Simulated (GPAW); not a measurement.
# KBr (Pm-3m): G0W0 on several meshes in GPAW

How does the mesh move the gap of KBr (Pm-3m)?

Program: GPAW 26.7.0. Level of theory: LDA and many-body steps on it, plane waves. Results are calculated unless marked as measured.

Report form: the programs' logs are mostly left out.

### 1. The starting structure

The structure is cubic, space group Pm-3m (No. 221). The conventional cell has a = 4.043 Å, b = 4.043 Å, c = 4.043 Å, α = 90.00°, β = 90.00°, γ = 90.00°. Nearest to K lie 8 Br at 3.50 Å. Nearest to Br lie 8 K at 3.50 Å. Farther neighbours and most contacts between anions are not listed.

Coordinates:

```cif
data_structure
_symmetry_space_group_name_H-M 'P 1'
_symmetry_Int_Tables_number 1
_cell_length_a 4.0435
_cell_length_b 4.0435
_cell_length_c 4.0435
_cell_angle_alpha 90.000
_cell_angle_beta 90.000
_cell_angle_gamma 90.000
_cell_volume 66.11
loop_
_atom_site_label
_atom_site_type_symbol
_atom_site_fract_x
_atom_site_fract_y
_atom_site_fract_z
_atom_site_occupancy
K1 K 0.00000 0.00000 0.00000 1
Br2 Br 0.50000 0.50000 0.50000 1
```

The cell and positions are those that the Materials Project relaxed with its own functionals (PBE, PBE+U or r2SCAN), kept fixed. This is not the form that KBr usually takes at ambient conditions.

### 2. Empty states on the mesh, 4×4×4 mesh, 434 bands

This step: GPAW 26.7.0; DFT, LDA, plane waves, PAW.

The sums over transitions need many empty states on a uniform mesh; this step solves for them.

Contents of run.py:

```python
import json
import numpy as np
from gpaw.mpi import world
from gpaw import GPAW

calc = GPAW('gs.gpw').fixed_density(kpts={'size': (4, 4, 4), 'gamma': True},
    parallel={'domain': 1, 'band': 1},
    txt='nscf.txt')
calc.diagonalize_full_hamiltonian(nbands=434)
calc.write('full.gpw', mode='all')
res = {}
kpts = calc.get_ibz_k_points()
res['kpts'] = kpts
res['eigenvalues'] = [calc.get_eigenvalues(kpt=k) for k in range(len(kpts))]
res['n_electrons'] = calc.get_number_of_electrons()

if world.rank == 0:
    with open('result.json', 'w') as f:
        json.dump(res, f, default=lambda x: x.tolist())
```

On the command line:

```sh
> mpirun -n 4 gpaw python run.py
```

The job ended after 12 s (4 MPI ranks of Arm Neoverse V2, shared host; peak memory 1.3 GiB).

This step gave:

- gap: 3.479 eV
- k of the valence top: 0.5, 0.5, 0
- k of the conduction bottom: 0, 0, 0
- least direct gap: 3.748 eV
- k points computed: 10
- lowest point of the top converged band, above the valence top: 189.5880 eV

On this mesh the gap is 3.479 eV.

### 3. 4×4×4

G0W0 replaces the xc potential by the self-energy, built once from these orbitals. Only a window of levels is corrected, while the sums run over the empty bands that the input names.

This step: G0W0 on LDA, plane waves, PAW.

Contents of run.py:

```python
import json
import numpy as np
from gpaw.mpi import world
from gpaw.response.g0w0 import G0W0

gw = G0W0('full.gpw',
    filename='gw',
    kpts=[0, 7],
    bands=(6, 10),
    ecut=60,
    nbands=69,
    integrate_gamma='WS',
    ppa=True)
gw.calculate()
res = {mode: {k: v for k, v in r.items() if k != 'sigma_eskwn'}
       for mode, r in gw.all_results.items()}

if world.rank == 0:
    with open('result.json', 'w') as f:
        json.dump(res, f, default=lambda x: x.tolist())
```

On the command line:

```sh
> mpirun -n 4 gpaw python run.py
```

Wall time 9.4 s (4 MPI ranks); peak memory 0.98 GiB; 37 s of CPU time.

Numbers from this step:

| Quantity | Value |
| --- | --- |
| G0W0 gap on the points computed | 5.724 eV |
| least direct G0W0 gap on the computed points | 6.044 eV |
| Z at the valence top | 0.8191 |
| Z at the conduction bottom | 0.8622 |
| starting gap on the mesh | 3.479 eV |
| k of the valence top | 0.5, 0.5, 0 |
| k of the conduction bottom | 0, 0, 0 |

The gap on the mesh goes from 3.48 eV to 5.72 eV, a correction of +2.25 eV.

### 4. Empty states on the mesh, 6×6×6 mesh, 79 bands

This step: DFT, LDA, plane waves, PAW.

Contents of run.py:

```python
import json
import numpy as np
from gpaw.mpi import world
from gpaw import GPAW

calc = GPAW('gs.gpw').fixed_density(kpts={'size': (6, 6, 6), 'gamma': True},
    nbands=92,
    convergence={'bands': 79},
    txt='nscf.txt')
calc.write('full.gpw', mode='all')
res = {}
kpts = calc.get_ibz_k_points()
res['kpts'] = kpts
res['eigenvalues'] = [calc.get_eigenvalues(kpt=k) for k in range(len(kpts))]
res['n_electrons'] = calc.get_number_of_electrons()

if world.rank == 0:
    with open('result.json', 'w') as f:
        json.dump(res, f, default=lambda x: x.tolist())
```

On the command line:

```sh
> mpirun -n 4 gpaw python run.py
```

Run time: 11 s. Hardware: 4 MPI ranks; peak memory 0.68 GiB.

This step gave:

```yaml
gap: 3.479 eV
k_of_the_valence_top: 0.5, 0.5, 0
k_of_the_conduction_bottom: 0, 0, 0
least_direct_gap: 3.748 eV
k_points_computed: 20
lowest_point_of_the_top_converged_band_above_the_valence_top: 51.5732 eV
```

On this mesh the gap is 3.479 eV.

### 5. 6×6×6

This step: G0W0 on LDA, plane waves, PAW.

Contents of run.py:

```python
import json
import numpy as np
from gpaw.mpi import world
from gpaw.response.g0w0 import G0W0

gw = G0W0('full.gpw',
    filename='gw',
    kpts=[0, 16],
    bands=(6, 10),
    ecut=60,
    nbands=69,
    integrate_gamma='WS',
    ppa=True)
gw.calculate()
res = {mode: {k: v for k, v in r.items() if k != 'sigma_eskwn'}
       for mode, r in gw.all_results.items()}

if world.rank == 0:
    with open('result.json', 'w') as f:
        json.dump(res, f, default=lambda x: x.tolist())
```

On the command line:

```sh
> mpirun -n 4 gpaw python run.py
```

Wall time 31 s (4 MPI ranks); peak memory 1.2 GiB.

This step gave:

```
G0W0 gap on the points computed              : 5.704 eV
least direct G0W0 gap on the computed points : 6.023 eV
Z at the valence top                         : 0.8175
Z at the conduction bottom                   : 0.8626
starting gap on the mesh                     : 3.479 eV
k of the valence top                         : 0.5, 0.5, 0
k of the conduction bottom                   : 0, 0, 0
```

Against G0W0 in GPAW (4×4×4 mesh, 69 bands, screening to 60 eV, Godby-Needs plasmon pole), the gap moves by −0.020 eV.

### 6. The runs together

Times are wall times on 4 MPI ranks of Arm Neoverse V2, shared host, good to a factor of about two.

| run | mesh | bands | screening cutoff (eV) | DFT gap (eV) | gap on the mesh (eV) | direct (eV) | time |
| --- | --- | --- | --- | --- | --- | --- | --- |
| 4×4×4 | 4×4×4 | 69 | 60 | 3.479 | 5.724 | 6.044 | 9.4 s |
| 6×6×6 | 6×6×6 | 69 | 60 | 3.479 | 5.704 | 6.023 | 31 s |

### 7. Outcome

```
4×4×4        : 5.724 eV
6×6×6        : 5.704 eV
known limits : not at the basis limit; no spin-orbit coupling; coarse k mesh
```

**Reading.** 6×6×6: −0.020 eV against 4×4×4. Bands and cutoff are finite, so the gap is not at the basis limit. The miss can reach some tenths of an eV and take either sign; the mesh is an error of its own. These stock PAW sets were not made for GW; the filled d or f shell of Br lies in the frozen core, which bears on start and correction. In the G0W0 runs levels were corrected at 2 k points alone, so a gap called «on the mesh» is the least over those, and an edge elsewhere would be missed. The 4×4×4 mesh is coarse for this cell, which bears on the long-range parts of exchange and screening. The many-body steps are scalar-relativistic: spin-orbit coupling is not in them.

[Paths, hosts, dates, memory and timing lines, banners, echoed tables and standing remarks are left out of the program output.]

[Logs are printed without paths, hosts, clocks, repeated set-up lines and the standing remarks that a program may print on its own settings, such as how far it seeks lower states.]

[Runs of the session that timed out or met a known fault of the program may be left out.]

[Hosts, paths, dates, database ids (printed as entryN), source tags and the programs' standing remarks are cut or masked in the printed files.]
